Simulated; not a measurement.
# Collinear magnetic orders of EuCuSeO

Wanted: the moments of EuCuSeO and the energy of each order that was tried.

Main program and level: unnamed code; LDA with U = 4.8 eV on Cu d and U = 4.8 eV on Eu f; plane-wave spin-polarised DFT, collinear, default PAW files, self-consistent single point.

Most raw output is cut from this account.

## Step 1: The structure

The structure is tetragonal, space group P4/nmm (No. 129). Conventional cell: a = 4.022 Å, b = 4.022 Å, c = 8.993 Å, α = 90.00°, β = 90.00°, γ = 90.00°. Eu has 4 O at 2.30 Å nearest. Cu has 4 Se at 2.49 Å nearest. Nearest to Se lie 4 Cu at 2.49 Å. O has 4 Eu at 2.30 Å nearest. Farther neighbours and most contacts between anions are not listed.

## Step 2: Start 1: ferro ++++

The density is converged from the given moments; the state reached depends on that start.

All moments start parallel, the simplest order.

File input.yaml:

```yaml
crystal:
  lattice:
    - [4.022163, 0.0, 0.0]
    - [0.0, 4.022163, 0.0]
    - [0.0, 0.0, 8.99274]
  atoms:
    - { symbol: Eu, position: [0.5, 0.0, 0.624988], spin: 7.0 }
    - { symbol: Eu, position: [0.0, 0.5, 0.375012], spin: 7.0 }
    - { symbol: Cu, position: [0.0, 0.0, 0.0], spin: 1.0 }
    - { symbol: Cu, position: [0.5, 0.5, 0.0], spin: 1.0 }
    - { symbol: Se, position: [0.5, 0.0, 0.164019] }
    - { symbol: Se, position: [0.0, 0.5, 0.835981] }
    - { symbol: O, position: [0.0, 0.0, 0.5] }
    - { symbol: O, position: [0.5, 0.5, 0.5] }
magnetization:
  spin_polarized: true
kpoints:
  mp_grid: { grid: [8, 8, 4] }
hamiltonian:
  xc: lda
  hubbard:
    sites:
      - { species: Cu, l: d, u_eff: 4.8 }
      - { species: Eu, l: f, u_eff: 4.8 }
scf:
  occupations: { method: fermi_dirac, width: 0.02 }
checkpoint:
  write: ground.run
  compress: false
  write_wavefunctions: false
  write_every: 100000
```

The run is started by

```console
$ dft run input.yaml --threads 4 --pin off --max-ram 8192MiB --backend cpu --events-out ev --progress --plain --runs-dir out
```

Run time: 5.1 min. Hardware: 4 threads of Arm Neoverse V2, shared host; peak memory 3.6 GiB.

Site moment by atom:

```csv
atom,site moment (μB)
Eu1,6.11
Eu2,6.11
Cu3,-0.03
Cu4,-0.03
Se5,-0.05
Se6,-0.05
O7,-0.09
O8,-0.09
```

The run ends ferromagnetic, with moments up to 6.11 μB; some typed moments fell under 0.15 μB.

## Step 3: Start 2: antiferro q=(0,1/2,1/2) +−+−+−−+

Wavevectors q are in fractions of the reciprocal vectors of the first cell as typed.

Now an order with opposed moments, at the same cutoff and smearing.

To compare like with like, the orbital state of the lowest run so far is carried over.

The cell is doubled to 16 atoms to hold this order.

File input.yaml:

```yaml
crystal:
  lattice:
    - [4.022163, 0.0, 0.0]
    - [0.0, 8.044326, 0.0]
    - [0.0, 4.022163, 8.99274]
  atoms:
    - { symbol: Eu, position: [0.5, 0.687506, 0.624988], spin: 7.0 }
    - { symbol: Eu, position: [0.5, 0.187506, 0.624988], spin: -7.0 }
    - { symbol: Eu, position: [0.0, 0.062494, 0.375012], spin: 7.0 }
    - { symbol: Eu, position: [0.0, 0.562494, 0.375012], spin: -7.0 }
    - { symbol: Cu, position: [0.0, 0.0, 0.0], spin: 1.0 }
    - { symbol: Cu, position: [0.0, 0.5, 0.0], spin: -1.0 }
    - { symbol: Cu, position: [0.5, 0.25, 0.0], spin: -1.0 }
    - { symbol: Cu, position: [0.5, 0.75, 0.0], spin: 1.0 }
    - { symbol: Se, position: [0.5, 0.9179905, 0.164019] }
    - { symbol: Se, position: [0.5, 0.4179905, 0.164019] }
    - { symbol: Se, position: [0.0, 0.8320095, 0.835981] }
    - { symbol: Se, position: [0.0, 0.3320095, 0.835981] }
    - { symbol: O, position: [0.0, 0.75, 0.5] }
    - { symbol: O, position: [0.0, 0.25, 0.5] }
    - { symbol: O, position: [0.5, 0.0, 0.5] }
    - { symbol: O, position: [0.5, 0.5, 0.5] }
magnetization:
  spin_polarized: true
kpoints:
  mp_grid: { grid: [7, 4, 3] }
hamiltonian:
  xc: lda
  hubbard:
    occupation_matrices:
      a0_more:
        matrix:
          - [0.9956, 0.0, 0.0, 0.0, 0.0, 0.0, 0.0]
          - [0.0, 0.9969, 0.0, 0.0, 0.0, -0.0001, 0.0]
          - [0.0, 0.0, 0.9969, 0.0, 0.0, 0.0, 0.0001]
          - [0.0, 0.0, 0.0, 0.3526, 0.0, 0.0, 0.0]
          - [0.0, 0.0, 0.0, 0.0, 0.9965, 0.0, 0.0]
          - [0.0, -0.0001, 0.0, 0.0, 0.0, 0.9961, 0.0]
          - [0.0, 0.0, 0.0001, 0.0, 0.0, 0.0, 0.9961]
      a0_less:
        matrix:
          - [0.0052, 0.0, 0.0, 0.0, 0.0, 0.0, 0.0]
          - [0.0, 0.0049, 0.0, 0.0, 0.0, -0.0013, 0.0]
          - [0.0, 0.0, 0.0049, 0.0, 0.0, 0.0, 0.0013]
          - [0.0, 0.0, 0.0, 0.0134, 0.0, 0.0, 0.0]
          - [0.0, 0.0, 0.0, 0.0, 0.006, 0.0, 0.0]
          - [0.0, -0.0013, 0.0, 0.0, 0.0, 0.0079, 0.0]
          - [0.0, 0.0, 0.0013, 0.0, 0.0, 0.0, 0.0079]
      a1_more:
        matrix:
          - [0.9956, 0.0, 0.0, 0.0, 0.0, 0.0, 0.0]
          - [0.0, 0.9969, 0.0, 0.0, 0.0, -0.0001, 0.0]
          - [0.0, 0.0, 0.9969, 0.0, 0.0, 0.0, 0.0001]
          - [0.0, 0.0, 0.0, 0.3526, 0.0, 0.0, 0.0]
          - [0.0, 0.0, 0.0, 0.0, 0.9965, 0.0, 0.0]
          - [0.0, -0.0001, 0.0, 0.0, 0.0, 0.9961, 0.0]
          - [0.0, 0.0, 0.0001, 0.0, 0.0, 0.0, 0.9961]
      a1_less:
        matrix:
          - [0.0052, 0.0, 0.0, 0.0, 0.0, 0.0, 0.0]
          - [0.0, 0.0049, 0.0, 0.0, 0.0, -0.0013, 0.0]
          - [0.0, 0.0, 0.0049, 0.0, 0.0, 0.0, 0.0013]
          - [0.0, 0.0, 0.0, 0.0134, 0.0, 0.0, 0.0]
          - [0.0, 0.0, 0.0, 0.0, 0.006, 0.0, 0.0]
          - [0.0, -0.0013, 0.0, 0.0, 0.0, 0.0079, 0.0]
          - [0.0, 0.0, 0.0013, 0.0, 0.0, 0.0, 0.0079]
      a2_more:
        matrix:
          - [0.9943, 0.0, 0.0, 0.0, 0.0]
          - [0.0, 0.9813, 0.0, 0.0, 0.0]
          - [0.0, 0.0, 0.9813, 0.0, 0.0]
          - [0.0, 0.0, 0.0, 0.9895, 0.0]
          - [0.0, 0.0, 0.0, 0.0, 0.9929]
      a2_less:
        matrix:
          - [0.9937, 0.0, 0.0, 0.0, 0.0]
          - [0.0, 0.974, 0.0, 0.0, 0.0]
          - [0.0, 0.0, 0.974, 0.0, 0.0]
          - [0.0, 0.0, 0.0, 0.9859, 0.0]
          - [0.0, 0.0, 0.0, 0.0, 0.9914]
      a3_more:
        matrix:
          - [0.9943, 0.0, 0.0, 0.0, 0.0]
          - [0.0, 0.9813, 0.0, 0.0, 0.0]
          - [0.0, 0.0, 0.9813, 0.0, 0.0]
          - [0.0, 0.0, 0.0, 0.9895, 0.0]
          - [0.0, 0.0, 0.0, 0.0, 0.9929]
      a3_less:
        matrix:
          - [0.9937, 0.0, 0.0, 0.0, 0.0]
          - [0.0, 0.974, 0.0, 0.0, 0.0]
          - [0.0, 0.0, 0.974, 0.0, 0.0]
          - [0.0, 0.0, 0.0, 0.9859, 0.0]
          - [0.0, 0.0, 0.0, 0.0, 0.9914]
    sites:
      - { site: 0, l: f, u_eff: 4.8, starting_ns: [{ spin: up, occupation_matrix: a0_more }, { spin: down, occupation_matrix: a0_less }] }
      - { site: 1, l: f, u_eff: 4.8, starting_ns: [{ spin: up, occupation_matrix: a0_less }, { spin: down, occupation_matrix: a0_more }] }
      - { site: 2, l: f, u_eff: 4.8, starting_ns: [{ spin: up, occupation_matrix: a1_more }, { spin: down, occupation_matrix: a1_less }] }
      - { site: 3, l: f, u_eff: 4.8, starting_ns: [{ spin: up, occupation_matrix: a1_less }, { spin: down, occupation_matrix: a1_more }] }
      - { site: 4, l: d, u_eff: 4.8, starting_ns: [{ spin: up, occupation_matrix: a2_more }, { spin: down, occupation_matrix: a2_less }] }
      - { site: 5, l: d, u_eff: 4.8, starting_ns: [{ spin: up, occupation_matrix: a2_less }, { spin: down, occupation_matrix: a2_more }] }
      - { site: 6, l: d, u_eff: 4.8, starting_ns: [{ spin: up, occupation_matrix: a3_less }, { spin: down, occupation_matrix: a3_more }] }
      - { site: 7, l: d, u_eff: 4.8, starting_ns: [{ spin: up, occupation_matrix: a3_more }, { spin: down, occupation_matrix: a3_less }] }
scf:
  occupations: { method: fermi_dirac, width: 0.02 }
  lower_state_search: "off"
checkpoint:
  write: ground.run
  compress: false
  write_wavefunctions: false
  write_every: 100000
```

Wall time 59 s (4 threads); peak memory 2.6 GiB.

Site moment by atom:

```csv
atom,site moment (μB)
Eu1,6.11
Eu2,-6.11
Eu3,6.11
Eu4,-6.11
Cu5,0.00
Cu6,0.00
Cu7,0.00
Cu8,0.00
Se9,0.00
Se10,0.00
Se11,0.00
Se12,0.00
O13,-0.04
O14,0.04
O15,-0.04
O16,0.04
```

The run ends antiferromagnetic, with moments up to 6.11 μB; some typed moments fell under 0.15 μB, 1.70 meV an atom above the first run in free energy.

## Step 4: Start 3: antiferro q=(0,0,1/2) +−+−+−+−

To compare like with like, the orbital state of the lowest run so far is carried over.

This order needs a doubled cell of 16 atoms.

This run holds the same structure in another cell (b 8.044 → 4.022 Å, c 9.851 → 17.985 Å, α 65.9 → 90.0°).

Edit input.yaml of step 3 so:

```diff
@@ -3,21 +3,21 @@
     - [4.022163, 0.0, 0.0]
-    - [0.0, 8.044326, 0.0]
-    - [0.0, 4.022163, 8.99274]
+    - [0.0, 4.022163, 0.0]
+    - [0.0, 0.0, 17.98548]
   atoms:
-    - { symbol: Eu, position: [0.5, 0.687506, 0.624988], spin: 7.0 }
-    - { symbol: Eu, position: [0.5, 0.187506, 0.624988], spin: -7.0 }
-    - { symbol: Eu, position: [0.0, 0.062494, 0.375012], spin: 7.0 }
-    - { symbol: Eu, position: [0.0, 0.562494, 0.375012], spin: -7.0 }
+    - { symbol: Eu, position: [0.5, 0.0, 0.312494], spin: 7.0 }
+    - { symbol: Eu, position: [0.5, 0.0, 0.812494], spin: -7.0 }
+    - { symbol: Eu, position: [0.0, 0.5, 0.187506], spin: 7.0 }
+    - { symbol: Eu, position: [0.0, 0.5, 0.687506], spin: -7.0 }
[... 19 atom lines left out ...]
+    - { symbol: O, position: [0.0, 0.0, 0.25] }
+    - { symbol: O, position: [0.0, 0.0, 0.75] }
+    - { symbol: O, position: [0.5, 0.5, 0.25] }
+    - { symbol: O, position: [0.5, 0.5, 0.75] }
 magnetization:
@@ -25,3 +25,3 @@
 kpoints:
-  mp_grid: { grid: [7, 4, 3] }
+  mp_grid: { grid: [8, 8, 2] }
 hamiltonian:
@@ -101,4 +101,4 @@
       - { site: 5, l: d, u_eff: 4.8, starting_ns: [{ spin: up, occupation_matrix: a2_less }, { spin: down, occupation_matrix: a2_more }] }
-      - { site: 6, l: d, u_eff: 4.8, starting_ns: [{ spin: up, occupation_matrix: a3_less }, { spin: down, occupation_matrix: a3_more }] }
-      - { site: 7, l: d, u_eff: 4.8, starting_ns: [{ spin: up, occupation_matrix: a3_more }, { spin: down, occupation_matrix: a3_less }] }
+      - { site: 6, l: d, u_eff: 4.8, starting_ns: [{ spin: up, occupation_matrix: a3_more }, { spin: down, occupation_matrix: a3_less }] }
+      - { site: 7, l: d, u_eff: 4.8, starting_ns: [{ spin: up, occupation_matrix: a3_less }, { spin: down, occupation_matrix: a3_more }] }
 scf:
```

Elapsed: 3.7 min, on 4 threads; peak memory 2.9 GiB; 14 min of CPU time.

Site moment by atom:

```csv
atom,site moment (μB)
Eu1,6.11
Eu2,-6.11
Eu3,6.11
Eu4,-6.11
Cu5,0.00
Cu6,0.00
Cu7,0.00
Cu8,0.00
Se9,-0.01
Se10,0.01
Se11,-0.01
Se12,0.01
O13,-0.09
O14,0.09
O15,-0.09
O16,0.09
```

The run ends antiferromagnetic, with moments up to 6.11 μB; some typed moments fell under 0.15 μB, 0.509 meV an atom above the first run in free energy.

## Step 5: Order 4, typed as antiferro q=(0,1/2,0) +−+−+−−+

To compare like with like, the orbital state of the lowest run so far is carried over.

This order needs a doubled cell of 16 atoms.

This run holds the same structure in another cell (b 4.022 → 8.044 Å, c 17.985 → 8.993 Å).

Edit input.yaml of step 4 so:

```diff
@@ -3,21 +3,21 @@
     - [4.022163, 0.0, 0.0]
-    - [0.0, 4.022163, 0.0]
-    - [0.0, 0.0, 17.98548]
+    - [0.0, 8.044326, 0.0]
+    - [0.0, 0.0, 8.99274]
   atoms:
-    - { symbol: Eu, position: [0.5, 0.0, 0.312494], spin: 7.0 }
-    - { symbol: Eu, position: [0.5, 0.0, 0.812494], spin: -7.0 }
-    - { symbol: Eu, position: [0.0, 0.5, 0.187506], spin: 7.0 }
-    - { symbol: Eu, position: [0.0, 0.5, 0.687506], spin: -7.0 }
+    - { symbol: Eu, position: [0.5, 0.0, 0.624988], spin: 7.0 }
+    - { symbol: Eu, position: [0.5, 0.5, 0.624988], spin: -7.0 }
+    - { symbol: Eu, position: [0.0, 0.25, 0.375012], spin: 7.0 }
+    - { symbol: Eu, position: [0.0, 0.75, 0.375012], spin: -7.0 }
[... 19 atom lines left out ...]
+    - { symbol: O, position: [0.0, 0.0, 0.5] }
+    - { symbol: O, position: [0.0, 0.5, 0.5] }
+    - { symbol: O, position: [0.5, 0.25, 0.5] }
+    - { symbol: O, position: [0.5, 0.75, 0.5] }
 magnetization:
@@ -25,3 +25,3 @@
 kpoints:
-  mp_grid: { grid: [8, 8, 2] }
+  mp_grid: { grid: [8, 4, 4] }
 hamiltonian:
@@ -101,4 +101,4 @@
       - { site: 5, l: d, u_eff: 4.8, starting_ns: [{ spin: up, occupation_matrix: a2_less }, { spin: down, occupation_matrix: a2_more }] }
-      - { site: 6, l: d, u_eff: 4.8, starting_ns: [{ spin: up, occupation_matrix: a3_more }, { spin: down, occupation_matrix: a3_less }] }
-      - { site: 7, l: d, u_eff: 4.8, starting_ns: [{ spin: up, occupation_matrix: a3_less }, { spin: down, occupation_matrix: a3_more }] }
+      - { site: 6, l: d, u_eff: 4.8, starting_ns: [{ spin: up, occupation_matrix: a3_less }, { spin: down, occupation_matrix: a3_more }] }
+      - { site: 7, l: d, u_eff: 4.8, starting_ns: [{ spin: up, occupation_matrix: a3_more }, { spin: down, occupation_matrix: a3_less }] }
 scf:
```

The job ended after 3.8 min (4 threads; peak memory 3.6 GiB; 15 min of CPU time).

The run ends antiferromagnetic, with moments up to 6.11 μB; some typed moments fell under 0.15 μB, 2.04 meV an atom above the first run in free energy.

## Step 6: Ranking

Lowest of the starts tried; no proof of the ground state; magnetic atoms are those with over 0.25 μB in the lowest state with moments; «order kept» is no where a typed moment turned over or fell under 0.15 μB. Ranking, by row:

```csv
typed order,final state,order kept,energy over the lowest (meV an atom),energy (meV a magnetic atom),largest moment (μB),net moment (μB a cell),atoms
ferro ++++,ferromagnetic,no,0,0,6.113,12.36,8
"antiferro q=(0,0,1/2) +-+-+-+-",antiferromagnetic,no,0.509,2.038,6.113,0,16
"antiferro q=(0,1/2,1/2) +-+-+--+",antiferromagnetic,no,1.696,6.782,6.108,0,16
"antiferro q=(0,1/2,0) +-+-+--+",antiferromagnetic,no,2.038,8.154,6.109,0,16
```

## Step 7: Outcome

| Item | Value |
| --- | --- |
| lowest state found | ferromagnetic (typed ferro ++++) |
| largest site moment in that state | 6.11 μB |
| net moment a cell in that state | 12.4 μB |
| next state | antiferromagnetic, 2.04 meV a magnetic atom higher |

What this shows: Of the runs that finished, the ferromagnetic state from the start «ferro ++++» lies lowest, with moments up to 6.11 μB, 2.0 meV a magnetic atom below the next, an antiferromagnetic state. These are free energies at a smearing of 0.02 eV.

Caveats: The k meshes of the cells are not all equivalent, which blurs small differences. Only free energies at a smearing of 0.02 eV are compared; with states at the Fermi level the differences shift at zero width. Only the starts of this study were tried, which is no proof of the ground state: further patterns and wavevectors are not in the ranking. The cell is a computed entry of a database, at its computed volume; whether it is the phase that this substance takes at low temperature was not checked, so the results belong to this structure alone. This state has no gap, for one spin at least. Whether the real crystal is a metal was not checked: correlation or a distortion that this level or cell lacks can open a gap in such compounds, and a U can create order in a metal. Open f shells have many stationary orbital fillings and no spin–orbit coupling acts here, so the state need not be the lowest and spin-only moments miss the orbital part.

[Logs and program files are shortened in this print: banners, set-up blocks, solver, clock and traceback lines can be left out without a mark of their own.]

[Logs are printed without paths, hosts, clocks, repeated set-up lines and the standing remarks that a program may print on its own settings, such as how far it seeks lower states.]

[Hosts, paths, dates, database ids (printed as entryN), source tags and the programs' standing remarks are cut or masked in the printed files.]

[Where a cell is said to come from a database of computed structures, the database is the Materials Project.]
